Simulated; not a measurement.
## Screening in CdMoO4 (I4_1/a)

Aim: the electronic dielectric constant of CdMoO4 (I4_1/a) by perturbation theory, a sum over states and the RPA step of G0W0.

Method: linear response on LDA, plane waves, PAW.

### 1. The structure

The structure is tetragonal, space group I4_1/a (No. 88). The conventional cell has a = 5.156 Å, b = 5.156 Å, c = 11.196 Å, α = 90.00°, β = 90.00°, γ = 90.00°. Nearest to Cd lie 8 O at 2.40 to 2.41 Å. Nearest to Mo lie 4 O at 1.78 Å. Nearest to O lie 1 Mo at 1.78 Å and 2 Cd at 2.40 to 2.41 Å. Farther neighbours and most contacts between anions are not listed.

Geometry: measured cell, ions relaxed with LDA. The runs that relaxed it are not among those shown. The default PAW set here is soft_2. Its files were made with PBE.

### 2. Response to a homogeneous field

The response to a uniform field gives ε∞, a yardstick for the screening that GW builds on its mesh.

This step: dielectric response by perturbation theory, LDA, plane waves, PAW.

Input file input.yaml:

```yaml
crystal:
  lattice:
    - [-2.578, 2.578, 5.598]
    - [2.578, -2.578, 5.598]
    - [2.578, 2.578, -5.598]
  atoms:
    - { symbol: Cd, position: [0.75, 0.25, 0.5] }
    - { symbol: Cd, position: [0.0, 0.0, 0.0] }
    - { symbol: Mo, position: [0.25, 0.75, 0.5] }
    - { symbol: Mo, position: [0.5, 0.5, 0.0] }
    - { symbol: O, position: [0.0069584136, 0.907320453, 0.5872757431] }
    - { symbol: O, position: [0.657320453, 0.57004471, 0.4003620394] }
    - { symbol: O, position: [0.32004471, 0.4196826705, 0.4127242569] }
    - { symbol: O, position: [0.1696826705, 0.2569584136, 0.5996379606] }
    - { symbol: O, position: [0.7430415864, 0.342679547, 0.9127242569] }
    - { symbol: O, position: [0.092679547, 0.67995529, 0.0996379606] }
    - { symbol: O, position: [0.42995529, 0.8303173295, 0.0872757431] }
    - { symbol: O, position: [0.5803173295, 0.9930415864, 0.9003620394] }
kpoints:
  mp_grid: { grid: [6, 6, 6] }
hamiltonian:
  xc: lda
scf:
  occupations: { method: fixed }
dielectric: {}
```

Started as:

```console
> dft run input.yaml --threads 3 --pin off --max-ram 92160MiB --backend cuda --events-out ev --progress --plain --runs-dir out --devices 1 --max-vram 13GiB
```

Numbers of over 12 decimals in the logs are rounded to 6 here.

Log:

```text
GPUs: using 1 of 1 available (devices: 1).
Engine: dft, x86_64-unknown-linux-gnu
Pseudopotentials: kind: paw
Pseudopotential: Cd, paw, valence charge 20, recommended cutoff 420 eV (normal), Cd.paw
Pseudopotential: Mo, paw, valence charge 14, recommended cutoff 420 eV (normal), Mo.paw
Pseudopotential: O, paw, valence charge 6, recommended cutoff 420 eV (normal), O.paw
Functional definition: SPW92
  exchange = slater_x
  correlation = pw_c
device memory: the entry about to start is reckoned to put 4.9 GiB on a device that reports 64.1 GiB free (of which the cap on the GPU budget leaves the run 13.0 GiB)
GPU FFT provider: cuFFT
GPU libraries: cuBLAS 13.8.2, cuFFT 12.4.0, cuSOLVER 12.3.4
Crystal: 12 atoms, lattice volume = 148.819 Å³
Basis set: ecut = 420 eV, 2899 PW (Γ), exchange–correlation on 96×96×96 points (8 copies of the dense FFT grid, shifted against one another)
Bands: 70, of which v1, the nominal top of the filled ones, is band 58 counted from 1 (57 counted from 0)
Symmetry: 8 space group operations
k-points: 112 of 216 (irreducible under 1 space group operation, time reversal used)
Non-local potential: Cd, projectors of the file, l = 0: 3, l = 1: 2, l = 2: 2, l = 3: 1
Non-local potential: Mo, projectors of the file, l = 0: 3, l = 1: 2, l = 2: 2, l = 3: 1
Non-local potential: O, projectors of the file, l = 0: 2, l = 1: 2, l = 2: 1
PAW form: soft (Blöchl's): semilocal exchange-correlation on the pseudo side does not see the compensation charge
PAW frozen core: Cd, regenerated for the run's functional, and the local potential with it (the file was generated under x = pbe(κ = 0.804, μ = 0.219515), c = pbe(β = 0.066725))
PAW frozen core: Mo, regenerated for the run's functional, and the local potential with it (the file was generated under x = pbe(κ = 0.804, μ = 0.219515), c = pbe(β = 0.066725))
PAW frozen core: O, regenerated for the run's functional, and the local potential with it (the file was generated under x = pbe(κ = 0.804, μ = 0.219515), c = pbe(β = 0.066725))
PAW one-centre angular grid: Cd, 590 points (default); XC on 64 Gauss nodes
PAW one-centre angular grid: Mo, 590 points (default); XC on 64 Gauss nodes
PAW one-centre angular grid: O, 110 points (default); XC on 64 Gauss nodes
Initial density: superposition of atomic densities (neutral atoms: chi_scale 0, normalization atom), corrected by the library's trained network
Initial wavefunctions: pseudopotential atomic-orbital guess
GPU buffer pool allocated for 110592 grid points (all kernels)
GPU transforms: local potential and band sums: pruned to the plane-wave sphere, on 45×45×45
Functional: x = slater, c = lda
SCF iter   1: F=—  HF=-30364.169444 eV  |F-HF|=—  |Δ(HF+E_count)|=         —  Δρ=1.83e-2  dr2=4.22e-1  ethr=1.77e-3  ⟨swp⟩=4.4  Hψ=25044  notcnv=0  defer=949
preconditioner: auto → Resta (q_TF=auto, 2.617 Å⁻¹)  ε∞=7.4  [insulator: Δε(μ)=2.146 eV  Ē_g=11.035 eV  n_scr=36 (ndim 8)  ℏωp=27.9 eV  f_vac=0.049  ε∞_Penn≈7.4]
SCF iter   2: F=—  HF=-30364.077579 eV  |F-HF|=—  |Δ(HF+E_count)|=   9.19e-2  Δρ=6.75e-3  dr2=7.97e-2  ethr=3.64e-4  ⟨swp⟩=2.5  Hψ=13336  notcnv=0  defer=1099
SCF iter   3: F=—  HF=-30364.064381 eV  |F-HF|=—  |Δ(HF+E_count)|=   1.32e-2  Δρ=3.16e-3  dr2=1.32e-2  ethr=6.87e-5  ⟨swp⟩=2.0  Hψ=10165  notcnv=0  defer=1118
SCF iter   4: F=—  HF=-30364.061340 eV  |F-HF|=—  |Δ(HF+E_count)|=   3.04e-3  Δρ=1.20e-3  dr2=2.06e-3  ethr=1.14e-5  ⟨swp⟩=2.0  Hψ=10711  notcnv=0  defer=1120
SCF iter   5: F=—  HF=-30364.061121 eV  |F-HF|=—  |Δ(HF+E_count)|=   2.19e-4  Δρ=2.22e-4  dr2=8.96e-5  ethr=1.78e-6  ⟨swp⟩=2.1  Hψ=10315  notcnv=0  defer=940
SCF iter   6: F=—  HF=-30364.059937 eV  |F-HF|=—  |Δ(HF+E_count)|=   1.18e-3  Δρ=6.11e-5  dr2=5.03e-6  ethr=7.72e-8  ⟨swp⟩=2.0  Hψ=10708  notcnv=0  defer=848
SCF iter   7: F=—  HF=-30364.061479 eV  |F-HF|=—  |Δ(HF+E_count)|=   1.54e-3  Δρ=1.18e-5  dr2=2.73e-7  ethr=4.34e-9  ⟨swp⟩=1.5  Hψ=9999  notcnv=0  defer=848
SCF iter   8: F=—  HF=-30364.061479 eV  |F-HF|=—  |Δ(HF+E_count)|=   4.97e-8  Δρ=2.92e-6  dr2=1.47e-8  ethr=2.35e-10  ⟨swp⟩=2.0  Hψ=9317  notcnv=0  defer=848
SCF iter   9: F=—  HF=-30364.061479 eV  |F-HF|=—  |Δ(HF+E_count)|=  5.71e-10  Δρ=5.42e-7  dr2=5.03e-10  ethr=1.27e-11  ⟨swp⟩=3.0  Hψ=13604  notcnv=0  defer=848
SCF iter  10: F=-30364.061479 eV  HF=-30364.061479 eV  |F-HF|=0.00e0  |Δ(HF+E_count)|=  1.13e-10  Δρ=1.16e-7  dr2=2.18e-11  ethr=1.00e-12  ⟨swp⟩=8.1  Hψ=23662  notcnv=0
SCF 1 converged in 10 iterations: F = -30364.061479 eV  dr2 = 2.18e-11
  greatest PAW one-centre occupation: 1.000 electrons in one spin orbital (limit 2), on the Cd atom at site 1 (counted from 0), in its partial waves of l = 0
the response reads at least the filled bands of the reference SCF and the lowest empty band at each k-point, and that SCF's band table does not vouch for those bands. The notice of the band table in this run's record says why
device memory: the entry about to start is reckoned to put 1.3 GiB on a device that reports 47.8 GiB free (of which the cap on the GPU budget leaves the run 12.7 GiB)
NSCF: frozen V_eff on 1 k-points
device memory: the entry about to start is reckoned to put 1.3 GiB on a device that reports 47.9 GiB free (of which the cap on the GPU budget leaves the run 12.7 GiB)
NSCF: frozen V_eff on 1 k-points
device memory: the entry about to start is reckoned to put 1.3 GiB on a device that reports 47.9 GiB free (of which the cap on the GPU budget leaves the run 12.7 GiB)
NSCF: frozen V_eff on 1 k-points
device memory: the entry about to start is reckoned to put 1.3 GiB on a device that reports 48.0 GiB free (of which the cap on the GPU budget leaves the run 12.7 GiB)
NSCF: frozen V_eff on 1 k-points
device memory: the entry about to start is reckoned to put 0.1 GiB (of the 0.5 GiB reckoned in all, the device holds 0.4 GiB already) on a device that reports 47.8 GiB free (of which the cap on the GPU budget leaves the run 12.7 GiB)
device memory: the entry about to start is reckoned to put 4.5 GiB (of the 4.9 GiB reckoned in all, the device holds 0.4 GiB already) on a device that reports 47.8 GiB free (of which the cap on the GPU budget leaves the run 12.6 GiB)
DFPT response loops at Γ: preconditioner auto → Resta (q_TF=auto, 2.617 Å⁻¹)  ε∞=5.1 (no band partly filled); β = 1.00, the filter's whole step (`scf.mixing.beta` (0.50) is not read by the response loops at its default; to damp them type it under 1.00, their step now; it binds the ground state too); Broyden in place of MSR1
── the response to a field inside a basis, on 6×6×6 k-points: an SCF that follows is theirs, and a resumed run solves both again ──
device memory: the entry about to start is reckoned to put 0.7 GiB on a device that reports 47.4 GiB free (of which the cap on the GPU budget leaves the run 12.6 GiB)
GPU FFT provider: cuFFT
GPU libraries: cuBLAS 13.8.2, cuFFT 12.4.0, cuSOLVER 12.3.4
Bands: 59, of which v1, the nominal top of the filled ones, is band 58 counted from 1 (57 counted from 0)
k-points: 35 of 216
Initial density: handed on by an earlier stage of this run
Initial wavefunctions: pseudopotential atomic-orbital guess (no wavefunctions were taken with the density)
GPU buffer pool allocated for 110592 grid points (all kernels)
GPU transforms: band sums: pruned to the plane-wave sphere, on 45×45×45
Eigensolver: Dense (35 Hₖ)
SCF iter   1: F=—  HF=-30363.701081 eV  |F-HF|=—  |Δ(HF+E_count)|=         —  Δρ=7.72e-4  dr2=2.94e-4  ethr=1.00e-1
preconditioner: auto → Resta (q_TF=auto, 2.617 Å⁻¹)  ε∞=10.6  [insulator: Δε(μ)=2.302 eV  Ē_g=9.022 eV  n_scr=36 (ndim 8)  ℏωp=27.9 eV  f_vac=0.044  ε∞_Penn≈10.6]
SCF iter   2: F=—  HF=-30363.701027 eV  |F-HF|=—  |Δ(HF+E_count)|=   5.45e-5  Δρ=3.45e-4  dr2=7.42e-5  ethr=2.53e-7
SCF iter   3: F=—  HF=-30363.701030 eV  |F-HF|=—  |Δ(HF+E_count)|=   3.62e-6  Δρ=1.59e-4  dr2=2.40e-5  ethr=6.40e-8
SCF iter   4: F=—  HF=-30363.701028 eV  |F-HF|=—  |Δ(HF+E_count)|=   1.90e-6  Δρ=5.87e-5  dr2=6.20e-6  ethr=2.07e-8
SCF iter   5: F=—  HF=-30363.701027 eV  |F-HF|=—  |Δ(HF+E_count)|=   9.73e-7  Δρ=1.44e-5  dr2=3.78e-7  ethr=5.35e-9
SCF iter   6: F=-30363.701027 eV  HF=-30363.701027 eV  |F-HF|=8.95e-10  |Δ(HF+E_count)|=   5.24e-8  Δρ=4.15e-6  dr2=3.30e-8  ethr=3.26e-10
SCF 1 converged in 6 iterations: F = -30363.701027 eV  dr2 = 3.30e-8
device memory: the entry about to start is reckoned to put 0.1 GiB (of the 0.3 GiB reckoned in all, the device holds 0.2 GiB already) on a device that reports 51.0 GiB free (of which the cap on the GPU budget leaves the run 12.5 GiB)
device memory: the entry about to start is reckoned to put 3.4 GiB on a device that reports 50.9 GiB free (of which the cap on the GPU budget leaves the run 12.4 GiB)
DFPT response loops at Γ: mixed as the last ones told, above
SCF converged after 10 iterations
Free energy (F): -30364.061479 eV
Harris-Foulkes:  -30364.061479 eV  (|F-HF|=0.00e0)
Internal energy: -30364.061479 eV  (E = F + TS)
E sigma→0 (E₀):  -30364.061479 eV
Fermi energy:    8.508060 eV
--- Per-component energies (eV) ---
  E_band       = -1298.426543
  E_kinetic    = 3271.509152
  E_local      = -11398.083852  (includes V_loc(G=0)·N_el)
  E_nonlocal   = 778.288852
  E_hartree    = 4679.464260
  E_xc         = -1286.077222
  E_vxc        = -1633.084516  (∫ρ·V_xc dr)
  E_paw        = -15252.220153  (= ΣΔE_a)
  E_vpaw       = -1676.004872  (= ΣTr[D̂ρ^β])
  E_aug_tail   = 0.020001  (compensation charges beyond the density's cutoff)
  E_ewald      = -11160.216658
  E_core_change = 3.254142  (= ΣΔE_core)
  E_smearing   = -0.000000  (= −TS)
  E_closure    = -0.000000  (closes the sum)
  Σ components = -30364.061479   (vs F -30364.061479, Δ=0.00e0)
--- Band table (eV; the first three rows and the last of 112) ---
  k-point 0: bands = [... 54 lower, 7.9366, 8.2674, 8.5057, 8.5057, 10.8534, 12.1239, 12.3905, 12.5476, ... 8 higher]
  k-point 1: bands = [... 54 lower, 8.0446, 8.1360, 8.2344, 8.5081, 11.2260, 12.2104, 12.3778, 12.5068, ... 8 higher]
  k-point 2: bands = [... 54 lower, 7.8334, 7.9965, 8.0182, 8.3103, 11.9045, 12.3953, 12.4109, 12.6000, ... 8 higher]
  k-point 111: bands = [... 54 lower, 8.2746, 8.2746, 8.4010, 8.4010, 11.0668, 11.0668, 12.5044, 12.5044, ... 8 higher]
--- Dielectric response (ions clamped): 3 representative field directions + reference, inside a basis on a mesh of 216 k-points (Σ response iterations 18) ---
  ε∞ (high-frequency dielectric tensor):
        5.111771    -0.000000    -0.000000
       -0.000000     5.111771     0.000000
       -0.000000     0.000000     4.957209
  Born effective charges Z* (e; rows j = field, columns β = displacement):
    site 0:
         3.14822    0.16917    0.00000
        -0.16917    3.14822    0.00000
         0.00000   -0.00000    2.85482
    site 1:
         3.14822    0.16917    0.00000
        -0.16917    3.14822    0.00000
         0.00000   -0.00000    2.85482
    site 2:
         5.00999   -0.34267    0.00000
         0.34267    5.00999    0.00000
        -0.00000   -0.00000    5.11589
    site 3:
         5.00999   -0.34267    0.00000
         0.34267    5.00999    0.00000
        -0.00000   -0.00000    5.11589
    site 4:
        -2.36900    0.97436    0.87789
         0.88761   -1.71011   -0.82768
         0.98208   -0.68025   -1.99268
    site 5:
        -1.71011   -0.88761    0.82768
        -0.97436   -2.36900    0.87789
         0.68025    0.98208   -1.99268
    site 6:
        -2.36900    0.97436   -0.87789
         0.88761   -1.71011    0.82768
        -0.98208    0.68025   -1.99268
    site 7:
        -1.71011   -0.88761   -0.82768
        -0.97436   -2.36900   -0.87789
        -0.68025   -0.98208   -1.99268
    site 8:
        -2.36900    0.97436    0.87789
         0.88761   -1.71011   -0.82768
         0.98208   -0.68025   -1.99268
    site 9:
        -1.71011   -0.88761    0.82768
        -0.97436   -2.36900    0.87789
         0.68025    0.98208   -1.99268
    site 10:
        -2.36900    0.97436   -0.87789
         0.88761   -1.71011    0.82768
        -0.98208    0.68025   -1.99268
    site 11:
        -1.71011   -0.88761   -0.82768
        -0.97436   -2.36900   -0.87789
        -0.68025   -0.98208   -1.99268
  Z* charge neutrality: 3.675e-3 e pre-enforcement
  solved inside a basis spanned on kpoints, on 6×6×6 k-points, its susceptibility summed on 8×8×10: ε∞ is read to err by 2.2e-2, Z* by 3.5e-2 e (field_mesh: kpoints solves on kpoints); Z* is corrected for what the basis lacks
```

It took 2.3 min on 1 × NVIDIA H100 80GB HBM3 (shared by 6 runs) with 3 threads of AMD EPYC 7R13 (Zen 3), shared host; peak memory 4.6 GiB; 5 min of CPU time.

In the SCF lines HF is the Harris–Foulkes energy and dr2 the Hartree energy of the density residual, in eV; the loop may stop once dr2 is under the threshold and the program's other checks hold. Hψ counts applications of the Hamiltonian.

This step gave:

| Quantity | Value |
| --- | --- |
| stated error of ε∞ | 0.022 |

One over ε∞ averages 0.20, somewhat under the quarter of exact exchange in PBE0.

High-frequency dielectric tensor:

```
5.11 0.00 0.00
0.00 5.11 0.00
0.00 0.00 4.96
```

Born effective charge (e), principal values of the symmetric part by kind of site:

| atom | atoms with these values | low | middle | high | mean |
| --- | --- | --- | --- | --- | --- |
| Cd1 | 2 | 2.85 | 3.15 | 3.15 | 3.05 |
| Mo3 | 2 | 5.01 | 5.01 | 5.12 | 5.05 |
| O5 | 8 | -3.81 | -1.23 | -1.03 | -2.02 |

In full for Mo3:

```
 5.01 -0.34  0.00
 0.34  5.01  0.00
 0.00  0.00  5.12
```

[end of part 1 of 2]

[Paths, hosts, dates, memory and timing lines, banners, echoed tables and standing remarks are left out of the program output.]

[Logs are printed without paths, hosts, clocks, repeated set-up lines and the standing remarks that a program may print on its own settings, such as how far it seeks lower states.]

[Runs of the session that timed out or met a known fault of the program may be left out.]

[Cells called generated may have been cut or substituted from an entry of the Crystallography Open Database or the Materials Project.]

[Hosts, paths, dates, database ids (printed as entryN), source tags and the programs' standing remarks are cut or masked in the printed files.]
